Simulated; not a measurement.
# BN: band edges against volume

How do the gap and the masses of BN follow its volume? The cell was relaxed beforehand at this level; its volume lies 0.7 % under that of the starting entry.

Method: DFT r2SCAN, scalar-relativistic, plane waves, PAW; PAW set soft_1.

Report form: the programs' logs are mostly left out.

## (1) Set-up

The structure is orthorhombic, space group Fmm2 (No. 42). The conventional cell has a = 2.501 Å, b = 6.968 Å, c = 4.327 Å, α = 90.00°, β = 90.00°, γ = 90.00°. Nearest to B lie 3 N at 1.44 Å. Nearest to N lie 3 B at 1.44 Å. Farther neighbours and most contacts between anions are not listed.

## (2) Tighter thresholds

The runs that follow take small differences, which need a base closer to rest than an ordinary relaxation gives.

Contents of input.yaml:

```yaml
crystal:
  lattice:
    - [0.0, 3.4839429088, 2.1637344291]
    - [1.2503741996, 0.0, 2.1637344291]
    - [1.2503741996, 3.4839429088, 0.0]
  atoms:
    - { symbol: B, position: [7.16872e-05, 7.16872e-05, 0.9999283128] }
    - { symbol: "N", position: [0.6666283128, 0.6666283128, 0.3333716872] }
kpoints:
  mp_grid: { grid: [8, 8, 8] }
hamiltonian:
  xc: r2scan
  pseudopotentials: { kind: paw, paw: { folder: soft_1 } }
scf:
  occupations: { method: fixed }
output:
  forces: true
  stress: true
  eigenvalues: true
basis:
  ecutwfc: 600.0
relax:
  adjacent_minimum: "off"
  f_tol: 0.001
  max_steps: 60
  cell: { stress_tol: 0.01 }
```

Command:

```bash
$ dft run input.yaml --threads 4 --pin off --max-ram 9216MiB --backend cpu --events-out ev --progress --plain --runs-dir out
```

Run time: 8.5 s. Hardware: 4 threads of Arm Neoverse V1, shared host; peak memory 0.41 GiB.

Step by step:

```tsv
step	energy less that of the first step (eV)	largest force component (eV/Å)	pressure (GPa)	volume (Å³)
1	0.0000	0.0011	0.01	18.85
2	0.0000	0.0007	0.00	18.84
3	0.0000	0.0000	-0.01	18.82
4*	0.0000	0.0000	-0.01	18.82
```

Relaxation steps marked * repeat the geometry before them on a plane-wave basis chosen anew for their cell, so energy and pressure can jump there.

Forces are held to the 4 operations that the run works with; a distortion that breaks them can't arise in this run.

```tsv
conventional cell, symmetrised	before	after	change
a (Å)	2.501	2.501	+0.0 %
b (Å)	6.968	6.958	-0.1 %
c (Å)	4.327	4.328	+0.0 %
volume (Å³/atom)	9.43	9.41	-0.1 %
```

The relaxed structure:

```xyz
2
Lattice="0.0000 3.4788 2.1638 1.2504 0.0000 2.1638 1.2504 3.4788 0.0000" Properties=species:S:1:pos:R:3 pbc="T T T"
B     1.2504    3.4788    0.0003
N     1.2504    3.4788    2.8849
```

A gap read on the k-mesh alone can miss the band edges.

This step gave:

```
free energy                         : -544.1297 eV
pressure                            : -0.005338 GPa
energy per atom                     : -272.0649 eV
volume per atom                     : 9.412 Å³/atom
VBM k                               : -0.5, 0.375, -0.125
CBM k                               : 0, -0.5, -0.5
gap on the ground-state mesh        : 4.277 eV
direct gap on the ground-state mesh : 5.385 eV
```

## (3) Cell, V/V0 = 1

Only what the input leaves free is relaxed, among it some of the cell's degrees of freedom.

The unstrained member of the series.

input.yaml, the sections that differ from step 2:

```yaml
crystal:
  lattice:
    - [0.0, 3.4787987976, 2.1637828156]
    - [1.2504309088, 0.0, 2.1637828156]
    - [1.2504309088, 3.4787987976, 0.0]
  atoms:
    - { symbol: B, position: [7.59567e-05, 7.59567e-05, 0.9999240433] }
    - { symbol: "N", position: [0.6666240433, 0.6666240433, 0.3333759567] }
scf:
  occupations: { method: gaussian, width: 0.02 }
relax:
  adjacent_minimum: "off"
  f_tol: 0.001
  max_steps: 60
  cell: { stress_tol: 0.02, fix: [volume] }
# kpoints, hamiltonian, output, basis: as in step 2
```

Elapsed: 4.7 s, on 4 threads; peak memory 0.41 GiB; 18 s of CPU time.

Little changed from the start: no atom moved by 0.005 Å and no cell edge by 0.1 %.

The pressure is -0.01 GPa.

## (4) Band edges, V/V0 = 1

Central differences along 13 directions give the curvature at each extremum. Two step lengths are used, which the caption names.

input.yaml, the sections that differ from step 3:

```yaml
scf:
  occupations: { method: gaussian, width: 0.01 }
  n_extra_bands: 8
output:
  eigenvalues: true
  eigenstates:
    kpoints:
      - [0.0, -0.5, -0.5]
      - [0.0, -0.498407902, -0.498407902]
      - [0.004429344, -0.5, -0.495570656]
      - [0.002755014, -0.497244986, -0.5]
      - [0.003132019, -0.498874217, -0.495742197]
      - [-0.003132019, -0.498874217, -0.502006236]
      - [0.001948089, -0.496926128, -0.498874217]
      - [-0.001948089, -0.500822306, -0.498874217]
      [... 204 more points cut here ...]
checkpoint:
  read: start.run
  write: ck
  compress: false
  write_wavefunctions: false
  write_every: 100000
# crystal, kpoints, hamiltonian, basis: as in step 3
# relax: removed
```

It took 4 s on 4 threads; peak memory 0.37 GiB.

Principal masses from central differences at 0.008 and 0.03 1/Å; none where several bands meet, where no mass tensor could be fitted or where the gap at the point is too small for a parabola. Band extrema:

```tsv
band	point	k1	k2	k3	valleys in the zone	degeneracy	E - E_VBM (eV)	direct gap there (eV)	m1 (m_e)	m2 (m_e)	m3 (m_e)	DOS mass of one valley (m_e)	conductivity mass (m_e)	non-parabolicity (1/eV)
conduction	T	0	-0.5	-0.5	1	1	4.236	5.816	0.217	0.776	2.27	0.726	0.473	-
conduction	L	0	0	-0.5	4	1	5.115	6.225	0.252	1.7	4.16	1.21	0.625	-
conduction	Γ	0	0	0	1	1	5.128	6.643	0.289	0.832	0.836	0.586	0.512	-
valence	(0.5,0.36,-0.14)	-0.5	0.3557	-0.1443	2	1	0	5.636	0.666	0.748	2.69	1.1	0.934	-
```

The gap is 4.236 eV.

## (5) Cell, V/V0 = 0.98

The volume is imposed; shape and ions relax where symmetry leaves them free.

The cell differs from the one that the last finished run ended in (a 4.097 → 4.069 Å, b 2.499 → 2.482 Å, c 3.697 → 3.672 Å).

input.yaml, the sections that differ from step 4:

```yaml
crystal:
  lattice:
    - [0.0, 3.4554504511, 2.1492603457]
    - [1.2420385022, 0.0, 2.1492603457]
    - [1.2420385022, 3.4554504511, 0.0]
  atoms:
    - { symbol: B, position: [7.59567e-05, 7.59567e-05, 0.9999240433] }
    - { symbol: "N", position: [0.6666240433, 0.6666240433, 0.3333759567] }
scf:
  occupations: { method: gaussian, width: 0.02 }
output:
  forces: true
  stress: true
  eigenvalues: true
relax:
  adjacent_minimum: "off"
  f_tol: 0.001
  max_steps: 60
  cell: { stress_tol: 0.02, fix: [volume] }
# kpoints, hamiltonian, basis: as in step 4
# checkpoint: removed
```

It took 9.9 s on 4 threads; peak memory 0.41 GiB.

Relaxation path:

```tsv
step	energy less that of the first step (eV)	largest force component (eV/Å)	pressure (GPa)	volume (Å³)
1	0.0000	0.0006	4.99	18.45
2	-0.0045	0.0014	2.11	18.45
3	-0.0053	0.0016	0.45	18.45
4	-0.0053	0.0008	0.44	18.45
5*	-0.0053	0.0008	0.44	18.45
```

Relaxation steps marked * repeat the geometry before them on a plane-wave basis chosen anew for their cell, so energy and pressure can jump there.

The run keeps the 4 symmetry operations that it works with, so distortions that break them were not tested.

```tsv
conventional cell, symmetrised	before	after	change
a (Å)	2.484	2.500	+0.6 %
b (Å)	6.911	6.824	-1.3 %
c (Å)	4.299	4.325	+0.6 %
volume (Å³/atom)	9.22	9.22	-0.0 %
```

Final coordinates:

```
B N
1.0
     0.00000    3.41217    2.16265
     1.25001    0.00000    2.16265
     1.25001    3.41217    0.00000
B N
1 1
Cartesian
  1.2500 3.4122 0.0004
  1.2500 3.4122 2.8833
```

The pressure is 0.44 GPa.

The cell shrank by 0.0 % in volume.

## (6) Band edges, V/V0 = 0.98

Contents of input.yaml:

```yaml
crystal:
  lattice:
    - [0.0, 3.4121709266, 2.1626475773]
    - [1.2500063618, 0.0, 2.1626475773]
    - [1.2500063618, 3.4121709266, 0.0]
  atoms:
    - { symbol: B, position: [8.5454e-05, 8.5454e-05, 0.999914546] }
    - { symbol: "N", position: [0.666614546, 0.666614546, 0.333385454] }
kpoints:
  mp_grid: { grid: [8, 8, 8] }
hamiltonian:
  xc: r2scan
  pseudopotentials: { kind: paw, paw: { folder: soft_1 } }
scf:
  occupations: { method: gaussian, width: 0.01 }
  n_extra_bands: 8
output:
  eigenvalues: true
  eigenstates:
    kpoints:
      - [0.0, 0.5, 0.5]
      - [0.0, 0.501591558, 0.501591558]
      - [0.004344511, 0.5, 0.504344511]
      - [0.002753568, 0.502753568, 0.5]
      - [0.003072033, 0.501125401, 0.504197434]
      - [-0.003072033, 0.501125401, 0.498053368]
      - [0.001947067, 0.503072468, 0.501125401]
      - [-0.001947067, 0.499178334, 0.501125401]
      [... 98 more points cut here ...]
basis:
  ecutwfc: 600.0
checkpoint:
  read: start.run
  write: ck
  compress: false
  write_wavefunctions: false
  write_every: 100000
```

The job ended after 2.9 s (4 threads; peak memory 0.37 GiB).

Principal masses from central differences at 0.008 and 0.03 1/Å; none where several bands meet, where no mass tensor could be fitted or where the gap at the point is too small for a parabola. Band extrema:

```tsv
band	point	k1	k2	k3	valleys in the zone	degeneracy	E - E_VBM (eV)	direct gap there (eV)	m1 (m_e)	m2 (m_e)	m3 (m_e)	DOS mass of one valley (m_e)	conductivity mass (m_e)	non-parabolicity (1/eV)
conduction	T	0	0.5	0.5	1	1	4.138	5.803	0.219	0.763	2.31	0.729	0.475	-
valence	(0.5,0.36,-0.14)	0.5	0.3593	-0.1407	2	1	0	5.684	0.659	0.781	2.35	1.07	0.93	-
```

The gap is 4.138 eV, -98 meV against the first member of the series.

## (7) Cell, V/V0 = 1.02

The cell differs from the one that the last finished run ended in (a 4.040 → 4.124 Å, b 2.498 → 2.516 Å, c 3.634 → 3.721 Å, β 37.5 → 37.0°, γ 62.4 → 62.8°).

input.yaml, the sections that differ from step 6:

```yaml
crystal:
  lattice:
    - [0.0, 3.5018378716, 2.1781129207]
    - [1.2587121496, 0.0, 2.1781129207]
    - [1.2587121496, 3.5018378716, 0.0]
  atoms:
    - { symbol: B, position: [7.59567e-05, 7.59567e-05, 0.9999240433] }
    - { symbol: "N", position: [0.6666240433, 0.6666240433, 0.3333759567] }
scf:
  occupations: { method: gaussian, width: 0.02 }
output:
  forces: true
  stress: true
  eigenvalues: true
relax:
  adjacent_minimum: "off"
  f_tol: 0.001
  max_steps: 60
  cell: { stress_tol: 0.02, fix: [volume] }
# kpoints, hamiltonian, basis: as in step 6
# checkpoint: removed
```

Run time: 11 s. Hardware: 4 threads; peak memory 0.44 GiB; 40 s of CPU time.

Relaxation path:

```tsv
step	energy less that of the first step (eV)	largest force component (eV/Å)	pressure (GPa)	volume (Å³)
1	0.0000	0.0006	-4.56	19.20
2	-0.0043	0.0013	-1.96	19.20
3	-0.0050	0.0013	-0.35	19.20
4	-0.0050	0.0005	-0.34	19.20
5*	-0.0050	0.0005	-0.34	19.20
```

Relaxation steps marked * repeat the geometry before them on a plane-wave basis chosen anew for their cell, so energy and pressure can jump there.

The run keeps the 4 symmetry operations that it works with, so distortions that break them were not tested.

```tsv
conventional cell, symmetrised	before	after	change
a (Å)	2.517	2.502	-0.6 %
b (Å)	7.004	7.092	+1.3 %
c (Å)	4.356	4.329	-0.6 %
volume (Å³/atom)	9.60	9.60	-0.0 %
```

The relaxed structure:

```
B N
1.0
     0.00000    3.54595    2.16469
     1.25076    0.00000    2.16469
     1.25076    3.54595    0.00000
B N
1 1
Direct
  0.00007 0.00007 0.99993
  0.66663 0.66663 0.33337
```

The pressure is -0.34 GPa.

The cell shrank by 0.0 % in volume.

## (8) Band edges, V/V0 = 1.02

Contents of input.yaml:

```yaml
crystal:
  lattice:
    - [0.0, 3.5459483587, 2.1646927432]
    - [1.2507605736, 0.0, 2.1646927432]
    - [1.2507605736, 3.5459483587, 0.0]
  atoms:
    - { symbol: B, position: [6.74731e-05, 6.74731e-05, 0.9999325269] }
    - { symbol: "N", position: [0.6666325269, 0.6666325269, 0.3333674731] }
kpoints:
  mp_grid: { grid: [8, 8, 8] }
hamiltonian:
  xc: r2scan
  pseudopotentials: { kind: paw, paw: { folder: soft_1 } }
scf:
  occupations: { method: gaussian, width: 0.01 }
  n_extra_bands: 8
output:
  eigenvalues: true
  eigenstates:
    kpoints:
      - [0.0, 0.5, 0.5]
      - [0.0, 0.501592518, 0.501592518]
      - [0.004514842, 0.5, 0.504514842]
      - [0.002756172, 0.502756172, 0.5]
      - [0.003192475, 0.50112608, 0.504318555]
      - [-0.003192475, 0.50112608, 0.497933605]
      - [0.001948908, 0.503074988, 0.50112608]
      - [-0.001948908, 0.499177172, 0.50112608]
      [... 98 more points cut here ...]
basis:
  ecutwfc: 600.0
checkpoint:
  read: start.run
  write: ck
  compress: false
  write_wavefunctions: false
  write_every: 100000
```

Run time: 2.9 s. Hardware: 4 threads; peak memory 0.38 GiB.

Principal masses from central differences at 0.008 and 0.03 1/Å; none where several bands meet, where no mass tensor could be fitted or where the gap at the point is too small for a parabola. Band extrema:

```tsv
band	point	k1	k2	k3	valleys in the zone	degeneracy	E - E_VBM (eV)	direct gap there (eV)	m1 (m_e)	m2 (m_e)	m3 (m_e)	DOS mass of one valley (m_e)	conductivity mass (m_e)	non-parabolicity (1/eV)
conduction	T	0	0.5	0.5	1	1	4.328	5.833	0.224	0.815	2.45	0.765	0.492	-
valence	(-0.5,-0.65,-0.15)	0.5	0.3543	-0.1457	2	1	0	5.609	0.657	0.749	2.96	1.13	0.939	-
```

The gap is 4.328 eV, +91 meV against the first member of the series.

## (9) Cell, V/V0 = 0.96

The cell differs from the one that the last finished run ended in (a 4.154 → 4.041 Å, b 2.500 → 2.465 Å, c 3.760 → 3.647 Å, β 36.4 → 37.0°, γ 63.2 → 62.8°).

input.yaml, the sections that differ from step 8:

```yaml
crystal:
  lattice:
    - [0.0, 3.4317822395, 2.1345389224]
    - [1.2335311222, 0.0, 2.1345389224]
    - [1.2335311222, 3.4317822395, 0.0]
  atoms:
    - { symbol: B, position: [7.59567e-05, 7.59567e-05, 0.9999240433] }
    - { symbol: "N", position: [0.6666240433, 0.6666240433, 0.3333759567] }
scf:
  occupations: { method: gaussian, width: 0.02 }
output:
  forces: true
  stress: true
  eigenvalues: true
relax:
  adjacent_minimum: "off"
  f_tol: 0.001
  max_steps: 60
  cell: { stress_tol: 0.02, fix: [volume] }
# kpoints, hamiltonian, basis: as in step 8
# checkpoint: removed
```

Run time: 11 s. Hardware: 4 threads; peak memory 0.41 GiB.

Relaxation path:

```tsv
step	energy less that of the first step (eV)	largest force component (eV/Å)	pressure (GPa)	volume (Å³)
1	0.0000	0.0012	10.46	18.07
2	-0.0188	0.0030	4.40	18.07
3	-0.0216	0.0035	1.02	18.07
4	-0.0216	0.0018	1.01	18.07
5	-0.0216	0.0001	1.01	18.07
6*	-0.0217	0.0001	1.01	18.07
```

Relaxation steps marked * repeat the geometry before them on a plane-wave basis chosen anew for their cell, so energy and pressure can jump there.

The run keeps the 4 symmetry operations that it works with, so distortions that break them were not tested.

```tsv
conventional cell, symmetrised	before	after	change
a (Å)	2.467	2.499	+1.3 %
b (Å)	6.864	6.692	-2.5 %
c (Å)	4.269	4.323	+1.3 %
volume (Å³/atom)	9.04	9.04	-0.0 %
```

Final coordinates:

```xyz
2
Lattice="0.0000 3.3461 2.1613 1.2495 0.0000 2.1613 1.2495 3.3461 0.0000" Properties=species:S:1:pos:R:3 pbc="T T T"
B     1.2495    3.3461    0.0004
N     1.2495    3.3461    2.8814
```

The pressure is 1.01 GPa.

The cell shrank by 0.0 % in volume.

## (10) Band edges, V/V0 = 0.96

Contents of input.yaml:

```yaml
crystal:
  lattice:
    - [0.0, 3.3460684061, 2.1612500322]
    - [1.2494937379, 0.0, 2.1612500322]
    - [1.2494937379, 3.3460684061, 0.0]
  atoms:
    - { symbol: B, position: [0.0001016336, 0.0001016336, 0.9998983664] }
    - { symbol: "N", position: [0.6665983664, 0.6665983664, 0.3334016336] }
kpoints:
  mp_grid: { grid: [8, 8, 8] }
hamiltonian:
  xc: r2scan
  pseudopotentials: { kind: paw, paw: { folder: soft_1 } }
scf:
  occupations: { method: gaussian, width: 0.01 }
  n_extra_bands: 8
output:
  eigenvalues: true
  eigenstates:
    kpoints:
      - [0.0, 0.5, 0.5]
      - [0.0, 0.501590905, 0.501590905]
      - [0.004260347, 0.5, 0.504260347]
      - [0.002751789, 0.502751789, 0.5]
      - [0.00301252, 0.50112494, 0.50413746]
      - [-0.00301252, 0.50112494, 0.49811242]
      - [0.001945809, 0.503070748, 0.50112494]
      - [-0.001945809, 0.499179131, 0.50112494]
      [... 98 more points cut here ...]
basis:
  ecutwfc: 600.0
checkpoint:
  read: start.run
  write: ck
  compress: false
  write_wavefunctions: false
  write_every: 100000
```

It took 3 s on 4 threads; peak memory 0.35 GiB.

Principal masses from central differences at 0.008 and 0.03 1/Å; none where several bands meet, where no mass tensor could be fitted or where the gap at the point is too small for a parabola. Band extrema:

```tsv
band	point	k1	k2	k3	valleys in the zone	degeneracy	E - E_VBM (eV)	direct gap there (eV)	m1 (m_e)	m2 (m_e)	m3 (m_e)	DOS mass of one valley (m_e)	conductivity mass (m_e)	non-parabolicity (1/eV)
conduction	T	0	0.5	0.5	1	1	4.034	5.792	0.216	0.74	2.25	0.711	0.467	-
valence	(0.5,0.36,-0.14)	0.5	0.3616	-0.1384	2	1	0	5.723	0.664	0.793	2.1	1.03	0.925	-
```

The gap is 4.034 eV, -202 meV against the first member of the series.

## (11) Cell, V/V0 = 1.04

The cell differs from the one that the last finished run ended in (a 3.983 → 4.151 Å, b 2.496 → 2.532 Å, c 3.572 → 3.745 Å, α 79.9 → 80.3°, β 38.1 → 37.0°, γ 62.0 → 62.8°).

input.yaml, the sections that differ from step 10:

```yaml
crystal:
  lattice:
    - [0.0, 3.5245777157, 2.1922569075]
    - [1.2668858341, 0.0, 2.1922569075]
    - [1.2668858341, 3.5245777157, 0.0]
  atoms:
    - { symbol: B, position: [7.59567e-05, 7.59567e-05, 0.9999240433] }
    - { symbol: "N", position: [0.6666240433, 0.6666240433, 0.3333759567] }
scf:
  occupations: { method: gaussian, width: 0.02 }
output:
  forces: true
  stress: true
  eigenvalues: true
relax:
  adjacent_minimum: "off"
  f_tol: 0.001
  max_steps: 60
  cell: { stress_tol: 0.02, fix: [volume] }
# kpoints, hamiltonian, basis: as in step 10
# checkpoint: removed
```

Wall time 11 s (4 threads); peak memory 0.44 GiB; 42 s of CPU time.

The pressure is -0.57 GPa.

## (12) Band edges, V/V0 = 1.04

Contents of input.yaml:

```yaml
crystal:
  lattice:
    - [0.0, 3.6137513674, 2.1653526038]
    - [1.2509764173, 0.0, 2.1653526038]
    - [1.2509764173, 3.6137513674, 0.0]
  atoms:
    - { symbol: B, position: [6.00759e-05, 6.00759e-05, 0.9999399241] }
    - { symbol: "N", position: [0.6666399241, 0.6666399241, 0.3333600759] }
kpoints:
  mp_grid: { grid: [8, 8, 8] }
hamiltonian:
  xc: r2scan
  pseudopotentials: { kind: paw, paw: { folder: soft_1 } }
scf:
  occupations: { method: gaussian, width: 0.01 }
  n_extra_bands: 8
output:
  eigenvalues: true
  eigenstates:
    kpoints:
      - [0.0, 0.5, 0.5]
      - [0.0, 0.501592793, 0.501592793]
      - [0.004601171, 0.5, 0.504601171]
      - [0.002757013, 0.502757013, 0.5]
      - [0.003253519, 0.501126274, 0.504379794]
      - [-0.003253519, 0.501126274, 0.497872755]
      - [0.001949502, 0.503075777, 0.501126274]
      - [-0.001949502, 0.499176772, 0.501126274]
      [... 98 more points cut here ...]
basis:
  ecutwfc: 600.0
checkpoint:
  read: start.run
  write: ck
  compress: false
  write_wavefunctions: false
  write_every: 100000
```

Wall time 3 s (4 threads); peak memory 0.38 GiB; 11 s of CPU time.

Principal masses from central differences at 0.008 and 0.03 1/Å; none where several bands meet, where no mass tensor could be fitted or where the gap at the point is too small for a parabola. Band extrema:

```tsv
band	point	k1	k2	k3	valleys in the zone	degeneracy	E - E_VBM (eV)	direct gap there (eV)	m1 (m_e)	m2 (m_e)	m3 (m_e)	DOS mass of one valley (m_e)	conductivity mass (m_e)	non-parabolicity (1/eV)
conduction	T	0	0.5	0.5	1	1	4.414	5.851	0.227	0.851	2.51	0.786	0.502	-
valence	(0.5,0.35,-0.15)	0.5	0.352	-0.148	2	1	0	5.578	0.658	0.733	3.35	1.17	0.942	-
```

The gap is 4.414 eV, +177 meV against the first member of the series.

(Continued in part 2 of 2.)

[Launcher and loader lines and one remark on files are left out of these logs.]

[Logs are printed without paths, hosts, clocks, repeated set-up lines and the standing remarks that a program may print on its own settings, such as how far it seeks lower states.]

[Hosts, paths, dates, database ids (printed as entryN), source tags and the programs' standing remarks are cut or masked in the printed files.]
